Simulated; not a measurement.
## Mg_V (0) in a 56-atom cell of LiMgVO4 (Cmcm)

Aim: the structure, spin and electronic states of Mg_V in LiMgVO4 (Cmcm) with charge 0. The model is a cell of 56 host atoms with 1 V taken out and 1 Mg put in.

Calculated with an electronic-structure code; plane-wave PAW DFT, PBEsol and r2SCAN; relaxation and single points of a defect supercell.

This is a report of a sequence of runs, with most program output left out.

### Step 1. Set-up

The cell holds 56 atoms: 8 Li, 9 Mg, 7 V and 32 O. Its edges and angles: a = 10.594 Å, b = 8.385 Å, c = 10.248 Å, α = 68.5°, β = 47.4°, γ = 64.1°. It derives from LiMgVO4 (space group Cmcm). Nearest the centre at fractional (0.698, 0.552, 0.448): Mg23 at 0.00 Å, O39 at 1.68 Å, O44 at 1.68 Å, O52 at 1.75 Å, O31 at 1.75 Å, Li7 at 2.64 Å, Li2 at 3.12 Å, Li3 at 3.12 Å.

Screening for the image-charge correction: ε∞ = (3.63, 3.69, 3.60), ε0 = (12.15, 8.58, 7.38), from a response run on this crystal (DFPT, PBEsol) at that run's own cell.

The cell's shortest repeat is 8.4 Å.

The total moment is held at 1 μB.

### Step 2. Geometry, PBEsol

Each atom starts 0.05 Å or so off its site in a random direction: a symmetric start keeps its symmetry, and would miss off-centre moves and Jahn–Teller distortions. Forces are taken at one point at (¼, ¼, ¼). The electron count is odd, so at least one spin is unpaired; this run locks the moment at 1 μB.

The input, q0_M1.relax/input.yaml:

```yaml
crystal:
  lattice:
    - [0.0, 8.5717248, 6.22503206]
    - [5.61714234, 0.0, 6.22503206]
    - [5.61714234, 8.5717248, 0.0]
  atoms:
    - { symbol: Li, position: [0.4561773, 0.2938227, 0.2061773] }
    - { symbol: Li, position: [0.4561773, 0.2938227, 0.7061773] }
    - { symbol: Li, position: [0.9561773, 0.7938227, 0.2061773] }
    - { symbol: Li, position: [0.9561773, 0.7938227, 0.7061773] }
    - { symbol: Li, position: [0.0438227, 0.2061773, 0.2938227] }
    - { symbol: Li, position: [0.0438227, 0.2061773, 0.7938227] }
    - { symbol: Li, position: [0.5438227, 0.7061773, 0.2938227] }
    - { symbol: Li, position: [0.5438227, 0.7061773, 0.7938227] }
[... 44 atom lines left out ...]
    - { symbol: O, position: [0.13553023, 0.39432601, 0.10567399] }
    - { symbol: O, position: [0.13553023, 0.39432601, 0.60567399] }
    - { symbol: O, position: [0.63553023, 0.89432601, 0.10567399] }
    - { symbol: O, position: [0.63553023, 0.89432601, 0.60567399] }
  supercell: [1, 1, 1]
  defects: [{ substitution: { at: 22, symbol: Mg } }]
basis:
  ecutwfc: 420
  xc_grid: 2
hamiltonian:
  xc: pbesol
kpoints:
  mp_grid: { grid: [1, 1, 1], shift: [0.25, 0.25, 0.25] }
magnetization:
  spin_polarized: true
  initial_magnetization: 1
  spin_locking: { lock_magnetization: hard }
scf:
  occupations: { method: fixed }
  max_iter: 60
output:
  forces: true
  charged_corrections: { epsilon: [3.63, 3.69, 3.6], static_epsilon: [12.15, 8.58, 7.38] }
relax:
  f_tol: 0.02
  max_steps: 80
  random_displacement: { amplitude: 0.05, seed: 8364 }
checkpoint:
  write: "../q0_M1.relax.run"
  compress: false
  write_wavefunctions: true
  write_every: 100000
```

Launch:

```bash
$ dft run input.yaml --threads 4 --pin off --max-ram 7536MiB --backend cpu --events-out ev --progress --plain --runs-dir out
```

The job ended after 3.3 min (4 threads of Arm Neoverse V1, shared host; peak memory 2 GiB).

Relaxation path:

| step | energy less that of the first step (eV) | largest force component (eV/Å) |
| --- | --- | --- |
| 1 | 0.0000 | 6.5096 |
| 2 | -1.9116 | 3.5755 |
| 3 | -2.9876 | 0.2682 |
| 4 | -2.9842 | 0.3793 |
| 5 | -3.0388 | 0.0372 |
| 6 | -3.0412 | 0.0205 |
| 7 | -3.0411 | 0.0394 |
| 8 | -3.0417 | 0.0202 |
| 9 | -3.0412 | 0.0710 |
| 10 | -3.0418 | 0.0146 |

Relaxation steps 4, 7, 9 were tried and not accepted.

The atoms that moved most (Å, from the sites as typed, ahead of the random displacement, the mean shift of all atoms taken out):

| atom | dx | dy | dz | length |
| --- | --- | --- | --- | --- |
| O39 | -0.003 | 0.114 | 0.270 | 0.293 |
| O44 | -0.001 | 0.112 | -0.263 | 0.286 |
| O52 | 0.100 | -0.093 | -0.001 | 0.136 |
| O31 | -0.107 | -0.083 | 0.000 | 0.135 |
| O27 | 0.114 | 0.011 | 0.010 | 0.115 |
| O53 | 0.112 | 0.015 | -0.012 | 0.113 |
| O56 | -0.111 | 0.015 | -0.008 | 0.112 |
| O26 | -0.110 | 0.015 | 0.012 | 0.112 |

The largest force component ends at 0.0146 eV/Å, within the tolerance of 0.02 eV/Å. The energy fell by 3.04 eV, counted from the randomly displaced start.

Neighbours of Mg23 at the end:

| atom | distance (Å) |
| --- | --- |
| O52 | 1.915 |
| O31 | 1.921 |
| O44 | 1.933 |
| O39 | 1.934 |
| Li7 | 2.705 |
| Li3 | 3.190 |
| Li2 | 3.193 |
| Li8 | 3.235 |
| Li5 | 3.237 |

### Step 3. Single point

The relaxed structure is kept and the sampling changed to a 2×2×2 shifted mesh. This run also reports how far each state near the gap is spread, and the spin density at the nuclei.

The sampling is now a 2×2×2 shifted mesh.

The input, q0_M1.point/input.yaml:

```yaml
crystal:
  checkpoint: "../q0_M1.relax.run"
  host: checkpoint
basis:
  ecutwfc: 420
  xc_grid: 2
hamiltonian:
  xc: pbesol
kpoints:
  mp_grid: { grid: [2, 2, 2], shift: [0.5, 0.5, 0.5] }
magnetization:
  spin_polarized: true
  initial_magnetization: 1
  spin_locking: { lock_magnetization: hard }
scf:
  occupations: { method: fermi_dirac, width: 0.01 }
  max_iter: 60
output:
  forces: true
  eigenvalues: true
  charged_corrections:
    epsilon: [3.63, 3.69, 3.6]
    static_epsilon: [12.15, 8.58, 7.38]
    defect_position: [0.697656, 0.552344, 0.447656]
  eigenstates: { localisation: true }
  populations: true
  efg: {}
checkpoint:
  read: "../q0_M1.relax.run"
  write: "../q0_M1.point.run"
  compress: false
  write_wavefunctions: false
  write_every: 100000
```

Wall time 2 min (4 threads); peak memory 3.4 GiB; 7.6 min of CPU time.

Under PBEsol at a 2×2×2 shifted mesh the largest force component on this structure is 0.04 eV/Å.

From eigenstates.tsv, first k-point; energies on the run's zero. The participation number counts the atoms that a state is spread over, of 56; bands count from 0.

| spin | band | energy (eV) | occupation | participation | largest share on | share |
| --- | --- | --- | --- | --- | --- | --- |
| down | 192 | 4.687 | 1.00 | 15.9 | O52 | 0.20 |
| down | 193 | 4.718 | 1.00 | 18.3 | O31 | 0.15 |
| down | 194 | 4.840 | 1.00 | 8.8 | O31 | 0.22 |
| down | 195 | 4.918 | 1.00 | 11.5 | O52 | 0.24 |
| down | 196 | 4.966 | 1.00 | 12.0 | O52 | 0.19 |
| down | 197 | 5.145 | 1.00 | 5.4 | O52 | 0.31 |
| down | 198 | 5.280 | 0.00 | 3.9 | O31 | 0.36 |
| down | 199 | 5.952 | 0.00 | 1.9 | O44 | 0.72 |
| down | 200 | 8.500 | 0.00 | 6.7 | V20 | 0.27 |
| down | 201 | 8.614 | 0.00 | 4.9 | V20 | 0.38 |
| down | 202 | 8.634 | 0.00 | 5.8 | V17 | 0.36 |
| up | 193 | 4.611 | 1.00 | 12.2 | O52 | 0.19 |
| up | 194 | 4.624 | 1.00 | 12.5 | O39 | 0.20 |
| up | 195 | 4.716 | 1.00 | 28.5 | O30 | 0.06 |
| up | 196 | 4.791 | 1.00 | 8.1 | O39 | 0.31 |
| up | 197 | 4.848 | 1.00 | 26.7 | O37 | 0.08 |
| up | 198 | 4.937 | 1.00 | 17.4 | O42 | 0.10 |
| up | 199 | 5.926 | 0.00 | 1.9 | O39 | 0.73 |
| up | 200 | 8.499 | 0.00 | 6.7 | V20 | 0.27 |
| up | 201 | 8.611 | 0.00 | 4.4 | V20 | 0.42 |
| up | 202 | 8.630 | 0.00 | 5.8 | V17 | 0.37 |
| up | 203 | 8.666 | 0.00 | 6.8 | V17 | 0.31 |

Under PBEsol at the first k-point of a 2×2×2 shifted mesh, the highest filled state is spin down, spread over 5 of 56 atoms, and the lowest empty one, 0.14 eV above it, is spin down, spread over 4 of 56 atoms.

Löwdin populations of the atoms near the centre, and their excess over far atoms of the same element, which can also hold differences between inequivalent host sites (the log counts sites from 0):

| atom | distance from the centre (Å) | electrons | excess |
| --- | --- | --- | --- |
| Mg23 | 0.05 | 8.408 | 0.004 |
| O31 | 1.88 | 7.080 | 0.257 |
| O52 | 1.89 | 7.116 | 0.293 |
| O44 | 1.96 | 6.841 | 0.019 |
| O39 | 1.96 | 6.837 | 0.015 |
| Li7 | 2.65 | 2.305 | 0.015 |
| Li3 | 3.19 | 2.291 | 0.001 |
| Li2 | 3.19 | 2.292 | 0.002 |

The largest moments in the atoms' spheres: O39 -0.65, O44 0.65, O31 0.36, O52 0.32, O27 0.07, O26 0.07 μB.

### Step 4. Single point on the relaxed structure, r2SCAN

r2SCAN on the same structure is run to see how far the result rests on the functional, though not on the errors that semilocal functionals share; the sampling changes too, to one point at (¼, ¼, ¼), so differences hold both changes. This run also reports how far each state near the gap is spread, and the spin density at the nuclei.

The sampling is now one point at (¼, ¼, ¼).

q0_M1.r2scan/input.yaml, as its differences from q0_M1.point/input.yaml of step 3:

```diff
@@ -4,8 +4,8 @@
 basis:
-  ecutwfc: 420
+  ecutwfc: 500
   xc_grid: 2
 hamiltonian:
-  xc: pbesol
+  xc: r2scan
 kpoints:
-  mp_grid: { grid: [2, 2, 2], shift: [0.5, 0.5, 0.5] }
+  mp_grid: { grid: [1, 1, 1], shift: [0.25, 0.25, 0.25] }
 magnetization:
@@ -28,4 +28,3 @@
 checkpoint:
-  read: "../q0_M1.relax.run"
-  write: "../q0_M1.point.run"
+  write: "../q0_M1.r2scan.run"
   compress: false
```

Run time: 97 s. Hardware: 4 threads; peak memory 2.6 GiB.

Under r2SCAN at one point at (¼, ¼, ¼) the largest force component on this structure is 0.23 eV/Å, so it isn't at rest in these settings.

Under r2SCAN at one point at (¼, ¼, ¼), the highest filled state is spin down, spread over 4 of 56 atoms, and the lowest empty one, 0.33 eV above it, is spin down, spread over 3 of 56 atoms.

The largest moments in the atoms' spheres: O39 -0.71, O44 0.71, O31 0.41, O52 0.34, O27 0.06, O26 0.05 μB.

From the caveats of place-levels on the PBEsol run of this state at a 2×2×2 shifted mesh, each cut to its opening words:

- charge 0 (1 μB): its alignment with the host at atomic sites is doubtful: the mean over the far sites moves by -0.1273 eV from their farther parts to their nearer, more than [...]
- charge 0 (1 μB): its displacements don't fall off away from the defect: farther atoms stand 0.024 Å off the host's places

### Step 5. What came out

```json
{
 "charge": "0",
 "total moment": "1.00 μB, locked in the input",
 "energy gained in the first finished relaxation of this state as set up": "3.04 eV, from the randomly displaced start",
 "largest displacement from the ideal sites (PBEsol)": "0.29 Å",
 "neighbours of Mg23 (PBEsol)": "O 1.92, O 1.92, O 1.93, O 1.93, Li 2.71, Li 3.19, Li 3.19, Li 3.24, Li 3.24 Å",
 "move of Mg23 off its site": "0.06 Å",
 "highest filled state at the first k-point (PBEsol, 2×2×2 shifted mesh)": "spin down, spread over 5 of 56 atoms",
 "lowest empty state at the first k-point (PBEsol, 2×2×2 shifted mesh)": "0.14 eV above it, spin down, spread over 4 of 56 atoms",
 "largest moment in an atom's sphere (PBEsol, 2×2×2 shifted mesh)": "-0.65 μB on O39; 1 other comes within a tenth of that",
 "highest filled state at the first k-point (r2SCAN, one point at (¼, ¼, ¼))": "spin down, spread over 4 of 56 atoms",
 "lowest empty state at the first k-point (r2SCAN, one point at (¼, ¼, ¼))": "0.33 eV above it, spin down, spread over 3 of 56 atoms",
 "largest moment in an atom's sphere (r2SCAN, one point at (¼, ¼, ¼))": "-0.71 μB on O39; 1 other comes within a tenth of that"
}
```

**Reading.** At charge 0 the cell relaxes by 3.04 eV from its start (a figure that depends in part on that start) in its first finished relaxation; after the last one (PBEsol) atoms stand up to 0.29 Å from the ideal sites; at the first k-point (PBEsol, 2×2×2 shifted mesh) the highest filled state is spread over 5 of 56 atoms and the lowest empty one lies 0.14 eV above it. place-levels (PBEsol) holds charge 0 at 1 μB, and puts (0/−1) at 0.56 eV above the valence top, with a gap of 3.41 eV. The energy fell by 3.042 eV from the randomly displaced start; against the sites as typed, O39 ends farthest off, by 0.29 Å, once the mean shift is taken out. What this leaves open (PBEsol results): the images are only 8.4 Å apart; PBEsol makes the gap too small and tends to spread out bound carriers.

[Logs are printed without paths, hosts, clocks, repeated set-up lines and the standing remarks that a program may print on its own settings, such as how far it seeks lower states.]

[Hosts, paths, dates, database ids (printed as entryN), source tags and the programs' standing remarks are cut or masked in the printed files.]

[A defect's name tells the site on which it was built; relaxed atoms can leave that site.]

[For some hosts the program warned that the k-mesh of the response run may be too coarse for force constants and the static dielectric constant; such warnings are not shown here.]
